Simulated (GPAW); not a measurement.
**Energy-loss spectra of CoSi2 at finite momentum**

What would EELS show for CoSi2 at finite q? The cell comes from an older database entry, whose edges can differ from later determinations, mostly by under a per cent.

Calculated with GPAW 26.7.0; DFT, RPBE, plane-wave PAW (GPAW data sets), scalar-relativistic, RPA, finite momentum transfer.

The database entry behind the starting cell differs from later determinations by our own check (0.1 to 0.3 % short, probably kX units), so it need not match the best structure at ambient conditions.

## (1) Starting point

The structure is cubic, space group Fm-3m (No. 225). Conventional cell: a = 5.356 Å, b = 5.356 Å, c = 5.356 Å, α = 90.00°, β = 90.00°, γ = 90.00°. Nearest to Co lie 8 Si at 2.32 Å. Nearest to Si lie 4 Co at 2.32 Å. Farther neighbours are not listed.

Coordinates:

```cif
data_structure
_symmetry_space_group_name_H-M 'Fm-3m'
_symmetry_Int_Tables_number 225
_cell_length_a 5.3560
_cell_length_b 5.3560
_cell_length_c 5.3560
_cell_angle_alpha 90.000
_cell_angle_beta 90.000
_cell_angle_gamma 90.000
_cell_volume 153.65
loop_
_atom_site_label
_atom_site_type_symbol
_atom_site_symmetry_multiplicity
_atom_site_Wyckoff_symbol
_atom_site_fract_x
_atom_site_fract_y
_atom_site_fract_z
_atom_site_occupancy
Co1 Co 4 a 0.00000 0.00000 0.00000 1
Si1 Si 8 c 0.25000 0.25000 0.75000 1
```

## (2) Ground state

First the ground state: is it a metal or has it a gap?

This step: DFT, RPBE, plane-wave PAW (GPAW data sets), scalar-relativistic, ground state (GPAW 26.7.0).

Contents of gs.py:

```python
from ase import Atoms
from ase.dft.bandgap import bandgap
from gpaw import GPAW, PW, FermiDirac

atoms = Atoms(['Co', 'Si', 'Si'],
              cell=[[0.000000000000, 2.678000000000, 2.678000000000],
                    [2.678000000000, 0.000000000000, 2.678000000000],
                    [2.678000000000, 2.678000000000, 0.000000000000]],
              scaled_positions=[[0.000000000000, 0.000000000000, 0.000000000000],
                                [0.750000000000, 0.750000000000, 0.750000000000],
                                [0.250000000000, 0.250000000000, 0.250000000000]],
              pbc=[True, True, True])
atoms.set_initial_magnetic_moments([2.0, 0.0, 0.0])
atoms.calc = GPAW(mode=PW(500), xc='RPBE', kpts={'size': (7, 7, 7), 'gamma': True},
                  occupations=FermiDirac(0.05), maxiter=150, txt='gs.txt')
print('energy (eV)', atoms.get_potential_energy())
print('Fermi level (eV)', atoms.calc.get_fermi_level())
print('valence electrons', atoms.calc.get_number_of_electrons())
print('gap (eV)', bandgap(atoms.calc, output=None)[0])
print('direct gap (eV)', bandgap(atoms.calc, direct=True, output=None)[0])
print('moments', atoms.get_magnetic_moments().round(3).tolist())
atoms.calc.write('gs.gpw')
```

Launch:

```console
OMP_NUM_THREADS=1 python gs.py
```

Numbers of over 12 decimals in the logs are rounded to 6 here.

Log:

```text
__  _  _
 | _ |_)|_||  |
 |__||  | ||/\| - 26.7.0

Versions:
  Python: 3.12.14
  ASE:    3.29.0
  Numpy:  2.5.5
  Scipy:  1.18.1
  Libxc:  7.0.0

Input parameters:
  mode=PW(ecut=500.0),
  kpts=MonkhorstPack(size=(7, 7, 7), gamma=True),
  maxiter=150,
  occupations=Occupations(name='fermi-dirac', width=0.05, fixmagmom=False),
  xc=XC(name='RPBE')

Diagonalizing LCAO Hamiltonian
Converting LCAO to pw mode

[...]
|         13 |        15.448 |     0.000 |        15.448 |     0.000 |
|        ... |               |           |               |           |
|         15 |        15.448 |     0.000 |        15.448 |     0.000 |

No gap
No difference between direct/indirect transitions

--- standard output ---
energy (eV) -19.105599
Fermi level (eV) 9.779323
valence electrons 17.0
gap (eV) 0.0
direct gap (eV) 0.0
moments [0.0, 0.0, 0.0]
[key lines of the parts left out:]
Converged in 11 steps
Free energy:     -19.109903
dipole moment: (-14.457984, -14.457984, -14.457984)  # |e|*Ang
```

Wall time 11 s (1 thread of Arm Neoverse V2, shared host); peak memory 0.15 GiB.

Numbers from this step:

- energy: -19.11 eV
- Fermi energy: 9.779 eV
- electrons: 17

There are states at the Fermi level within the smearing, so the occupations stay smeared.

## (3) Bands for the response

The response needs many more empty bands than the density does.

This step: DFT, RPBE, plane-wave PAW (GPAW data sets), scalar-relativistic, bands at fixed density (GPAW 26.7.0).

Contents of nscf.py:

```python
from ase.dft.bandgap import bandgap
from gpaw import GPAW, FermiDirac

calc = GPAW('gs.gpw').fixed_density(kpts={'size': (16, 16, 16), 'gamma': True}, nbands=36, convergence={'bands': 30},
                                    occupations=FermiDirac(0.05), txt='nscf.txt')
print('gap (eV)', bandgap(calc, output=None)[0])
print('direct gap (eV)', bandgap(calc, direct=True, output=None)[0])
print('top band over the Fermi level (eV)', min(calc.get_eigenvalues(kpt=k)[29] for k in range(len(calc.get_ibz_k_points()))) - calc.get_fermi_level())
calc.write('full.gpw', mode='all')
```

Launch:

```console
OMP_NUM_THREADS=1 python nscf.py
```

Log:

```text
Diagonalizing LCAO Hamiltonian
Converting LCAO to pw mode
convergence criteria:
- Maximum integral of absolute [eigenst]ate change: 4e-08 eV^2 / valence electron
maximum number of iterations: 150

SCF iterations
|iter     |      energy | eigst |  dens |  magmom |
|iter:   1||             | +3.00 |       |  +0.0000|
|iter:   2||             | +1.08 |       |  +0.0000|
|iter:   3||             | -0.30 |       |  +0.0000|
[...]
[... 35 further cycles ...]
[...]
|iter:  53||             | -7.34 |       |  +0.0000|
|iter:  54||             | -7.36 |       |  +0.0000|
|iter:  55||             | -7.41c|       |  +0.0000|
SCF steps: 55
  __  _  _
 | _ |_)|_||  |
 |__||  | ||/\| - 26.7.0

Versions:
  Python: 3.12.14
  ASE:    3.29.0
  Numpy:  2.5.5
  Scipy:  1.18.1
  Libxc:  7.0.0

Input parameters:
  mode=PW(ecut=500.0),
  convergence={'bands': 30},
  gpts=array([20, 20, 20]),
  kpts=MonkhorstPack(size=(16, 16, 16), gamma=True),
  maxiter=150,
  nbands=36,
  occupations=Occupations(name='fermi-dirac', width=0.05, fixmagmom=False),
  parallel={},
  xc=XC(name='RPBE')

--- standard output ---
gap (eV) 0.0
direct gap (eV) 0.0
top band over the Fermi level (eV) 26.422156
```

Elapsed: 7.4 min, on 1 thread; peak memory 0.35 GiB.

## (4) Loss at finite momentum

The inverse dielectric function at finite momentum is what electrons and inelastic X-rays measure.

This step: DFT, RPBE, plane-wave PAW (GPAW data sets), scalar-relativistic, RPA, finite momentum transfer (GPAW 26.7.0).

Contents of eels.py:

```python
import numpy as np
from gpaw.response.df import DielectricFunction

df = DielectricFunction('full.gpw', frequencies={'type': 'nonlinear', 'domega0': 0.03, 'omega2': 8},
                        ecut=30,
                        eta=0.05,
                        nbands=30,
                        txt='df.txt')
for i, q_c in enumerate([[0.0625000000, 0.0000000000, 0.0000000000], [0.1250000000, 0.0000000000, 0.0000000000], [0.1875000000, 0.0000000000, 0.0000000000], [0.3750000000, 0.0000000000, 0.0000000000], [0.5000000000, 0.0000000000, 0.0000000000]]):
    df.get_eels_spectrum(xc='RPA', q_c=np.array(q_c), filename=f'eels_{i}.csv')
```

Launch:

```console
OMP_NUM_THREADS=1 python eels.py
```

Log:

```text
Using integrator: PointIntegrator
NonLinearFrequencyDescriptor(from 0.000 to 44.848 eV, 451 points)
Nonperiodic BCs:  [False False False]
Using integrator: PointIntegrator
NonLinearFrequencyDescriptor(from 0.000 to 44.848 eV, 451 points)
Nonperiodic BCs:  [False False False]
Using integrator: PointIntegrator

Calculating chi0 body with:
    Ground state adapter containing:
    Number of spins: 2
    Number of kpoints: 4096
    Number of irreducible kpoints: 145
    Number of completely occupied states: 6
    Number of partially occupied states: 9

    Linear response parametrization:
    q_c: [0.0625, 0.0, 0.0]
    Number of frequency points: 451
    Planewave cutoff: 30.0
    Number of bands: 30
    Number of planewaves: 15
    Broadening (eta): 0.05

Integrating chi0 body.

Symmetries of q_c:
    Direct symmetries (Uq -> q): 6
    Indirect symmetries (TUq -> q): 0
In total 6 allowed symmetries.

816 groups of equivalent kpoints. 80.078125% reduction.

Integral kind: spectral function
```

Elapsed: 2.7 min, on 1 thread; peak memory 0.25 GiB.

Numbers from this step:

| Quantity | Value |
| --- | --- |
| centre of weight of the strongest loss peak in the window | 21.52 eV |

The loss function −Im 1/ε(q,E) has structure finer than the step of the table below, so its rows give means over 1 eV, whole bins alone (the curve runs from 0 to 26.3 eV). Peaks (eV: height): q = 0.13 Å⁻¹ 20.6: 3.82; q = 0.25 Å⁻¹ 20.6: 3.62; q = 0.38 Å⁻¹ 21.2: 3.40; q = 0.76 Å⁻¹ 21.9: 2.70; q = 1.02 Å⁻¹ 22.9: 2.13.

The momentum lies along (-0.58, 0.58, 0.58); shown as far as the bands summed reach, 26 eV. Table of loss function −Im 1/ε(q,E) by energy loss; means over each step:

| energy loss (eV) | q = 0.13 Å⁻¹ | q = 0.25 Å⁻¹ | q = 0.38 Å⁻¹ | q = 0.76 Å⁻¹ | q = 1.02 Å⁻¹ |
| --- | --- | --- | --- | --- | --- |
| 1 | 0.0188 | 0.0318 | 0.0276 | 0.0165 | 0.0142 |
| 2 | 0.0961 | 0.0621 | 0.0586 | 0.0423 | 0.0311 |
| 3 | 0.0708 | 0.0721 | 0.0560 | 0.0548 | 0.0424 |
| 4 | 0.0692 | 0.0644 | 0.0641 | 0.0547 | 0.0554 |
| 5 | 0.0643 | 0.0696 | 0.0715 | 0.0711 | 0.0735 |
| 6 | 0.0521 | 0.0547 | 0.0619 | 0.0727 | 0.0830 |
| 7 | 0.0751 | 0.0732 | 0.0729 | 0.0948 | 0.105 |
| 8 | 0.0926 | 0.0904 | 0.0868 | 0.104 | 0.115 |
| 9 | 0.112 | 0.114 | 0.116 | 0.131 | 0.139 |
| 10 | 0.150 | 0.150 | 0.151 | 0.145 | 0.170 |
| 11 | 0.186 | 0.180 | 0.172 | 0.165 | 0.195 |
| 12 | 0.210 | 0.206 | 0.205 | 0.198 | 0.195 |
| 13 | 0.255 | 0.262 | 0.257 | 0.247 | 0.240 |
| 14 | 0.361 | 0.351 | 0.348 | 0.310 | 0.336 |
| 15 | 0.498 | 0.482 | 0.458 | 0.378 | 0.375 |
| 16 | 0.697 | 0.676 | 0.650 | 0.511 | 0.470 |
| 17 | 0.917 | 0.904 | 0.864 | 0.712 | 0.544 |
| 18 | 1.52 | 1.45 | 1.37 | 1.01 | 0.756 |
| 19 | 2.30 | 2.18 | 1.99 | 1.41 | 1.06 |
| 20 | 2.98 | 2.90 | 2.77 | 1.93 | 1.42 |
| 21 | 3.55 | 3.41 | 3.21 | 2.38 | 1.67 |
| 22 | 3.27 | 3.26 | 3.21 | 2.59 | 1.88 |
| 23 | 3.00 | 2.98 | 2.95 | 2.46 | 1.93 |
| 24 | 2.38 | 2.43 | 2.45 | 2.31 | 1.86 |
| 25 | 1.78 | 1.78 | 1.84 | 1.99 | 1.87 |

## (5) Results

```
centre of weight of the strongest loss peak in the window (loss at finite momentum, q = 0.13 per Å) : 21.5 eV
```

What this shows: At q = 0.13 Å⁻¹ the loss function has distinct maxima near 20.6 eV, 22.1 eV and 22.9 eV. Heights and fine structure depend on the k-mesh and the broadening typed. The window ends at 26 eV, and stronger loss can lie above it. 

[Machine, clock and banner lines and Python warnings are left out of the logs.]

[Logs are printed without paths, hosts, clocks, repeated set-up lines and the standing remarks that a program may print on its own settings, such as how far it seeks lower states.]

[Hosts, paths, dates, database ids (printed as entryN), source tags and the programs' standing remarks are cut or masked in the printed files.]
